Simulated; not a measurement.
Two G0W0 runs on In2O3 (R-3c).

Symmetry: R-3c, No. 167, trigonal system. Conventional cell: a = 5.487 Å, b = 5.487 Å, c = 14.510 Å, α = 90.00°, β = 90.00°, γ = 120.00°. Nearest to In lie 6 O at 2.12 to 2.26 Å. O has 4 In at 2.12 to 2.26 Å nearest. Farther neighbours and most contacts between anions are not listed.

```xyz
10
Lattice="2.7435 1.5840 4.8367 -2.7435 1.5840 4.8367 0.0000 -3.1679 4.8367" Properties=species:S:1:pos:R:3 pbc="T T T"
In    0.0000    0.0000    5.1846
In    0.0000    0.0000    2.0704
In    0.0000    0.0000    9.3254
In    0.0000    0.0000   12.4396
O    -1.1084    1.5840    8.4642
O    -0.8176   -1.7519    8.4642
O     1.9259    0.1679    8.4642
O     1.1084   -1.5840    6.0458
O     0.8176    1.7519    6.0458
O    -1.9259   -0.1679    6.0458
```

The cell and positions come from the Crystallography Open Database and are kept as given unless a step says otherwise. This is not the form that In2O3 usually takes at ambient conditions. PAW set soft_2, made with PBE.

The first (start LDA, 4×4×4 mesh, 526 empty bands, screening to 150 eV; 1 × NVIDIA H100 80GB HBM3 (shared by 6 runs) with 3 threads of AMD EPYC 7R13 (Zen 3), shared host) gave, on its mesh: starting gap 1.18 eV, G0W0 gap 2.42 eV, RPA ε∞ (mean) 5.29, 2 min.

Question: The second changes start from LDA to LDA+U(In-d,3). What does it give?

It gave: starting gap 1.22 eV, G0W0 gap 2.44 eV, RPA ε∞ (mean) 5.24, 1.9 min. The G0W0 gap moves by +0.02 eV, +0.04 eV from the start and −0.01 eV from the correction. Σc changes by −0.005 eV at the valence top and +0.002 eV at the conduction bottom, and Σx − Vxc between them by −0.02 eV.

Limits: not at the basis limit; no spin-orbit coupling.

[Paths, hosts, dates, memory and timing lines, banners, echoed tables and standing remarks are left out of the program output.]

[Logs are printed without paths, hosts, clocks, repeated set-up lines and the standing remarks that a program may print on its own settings, such as how far it seeks lower states.]

[Runs of the session that timed out or met a known fault of the program may be left out.]

[Cells called generated may have been cut or substituted from an entry of the Crystallography Open Database or the Materials Project.]

[Hosts, paths, dates, database ids (printed as entryN), source tags and the programs' standing remarks are cut or masked in the printed files.]
